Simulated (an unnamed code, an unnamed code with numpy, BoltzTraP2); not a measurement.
## BaO2: Seebeck coefficient, 300 K against p-type doping, fitted and tested on a withheld row

System: BaO2, 1 Ba and 2 O in the cell, space group I4/mmm. Cell as run: a = 4.242, b = 4.242, c = 4.242 Å, angles 127.8, 127.8, 77.0°, 3 atoms. From the study “BaO2: band edges, effective masses and transport”.

Method: DFT LDA, scalar-relativistic, plane waves, PAW (unnamed code). Settings shared by all rows: cutoff 420 eV. Semilocal functionals usually give gaps that are too small, and light masses that are too light along with them. Spin–orbit coupling is left out, which can shift and split bands of the heavier elements.

Boltzmann transport in rigid bands with a constant relaxation time, without phonon drag. Mean of the diagonal.

Computed values, one withheld:

```tsv
p-type doping (cm⁻³)	Seebeck coefficient, 300 K (μV/K)
1.000e17	921.4
1.000e18	?
3.000e18	628.4
1.000e19	524.8
3.000e19	430.6
1.000e20	328.7
3.000e20	239.3
1.000e21	152.9
```

What Seebeck coefficient, 300 K should the row at p-type doping = 1.000e18 cm⁻³ hold? Fit a suitable law to the other rows.

**Law.** For a non-degenerate semiconductor the Seebeck coefficient moves by (k/e) ln 10 = 198 μV/K for each decade of carriers, a straight line in log10 n. Only rows with |S| over 200 μV/K (a picked bound, near the onset of degeneracy) and past any maximum of |S| are used. In symbols, S = c0 + c1 log10 n, with Seebeck coefficient, 300 K in μV/K.

**Fit.** Least squares on 6 rows: the means are 19.0718 for log10 n and 512.2 for the value; the sums about the means are Sxx = 7.65163 and Sxy = -1504.67. So c1 = Sxy/Sxx = -196.647 and c0 = 512.2 − c1 × 19.0718 = 4262.62.

```tsv
p-type doping (cm⁻³)	log10 n	computed	fit	computed − fit
1.000e17	17	921.4	919.62	1.78
3.000e18	18.477	628.4	629.17	-0.77
1.000e19	19	524.8	526.33	-1.53
3.000e19	19.477	430.6	432.53	-1.93
1.000e20	20	328.7	329.68	-0.98
3.000e20	20.477	239.3	235.88	3.42
```

The slope is -197 μV/K a decade, 99 % of the non-degenerate 198.

**Prediction.** At p-type doping = 1.000e18 cm⁻³, log10 n = 18, so the law predicts 722.97 μV/K. The computed value is 723.0 μV/K, within one unit of its last digit of the prediction. The row lies between fitted rows, so this is an interpolation. The miss is of the size of the rounding of the printed values.

Measured cost of this study's runs, whether or not they are used above (unnamed code, LDA, BaO2, 3 atoms, cutoff 420 eV), all on 2 threads of Arm Neoverse V2, shared host:

| run | k-mesh | dense mesh | runs | wall time |
| --- | --- | --- | --- | --- |
| SCF | 6×6×6 | – | 1 | 1.2 s |
| cell relaxation | 10×10×10 | – | 2 | 16 to 19 s each |
| SCF, dense-mesh levels and bands, from a saved state | 10×10×10 | 16×16×16 | 1 | 6.9 s |
| SCF and states at listed k-points, from a saved state | 10×10×10 | – | 1 | 3.6 s |

[Launcher and loader lines and one remark on files are left out of these logs.]

[Logs are printed without paths, hosts, clocks, repeated set-up lines and the standing remarks that a program may print on its own settings, such as how far it seeks lower states.]

[Hosts, paths, dates, database ids (printed as entryN), source tags and the programs' standing remarks are cut or masked in the printed files.]
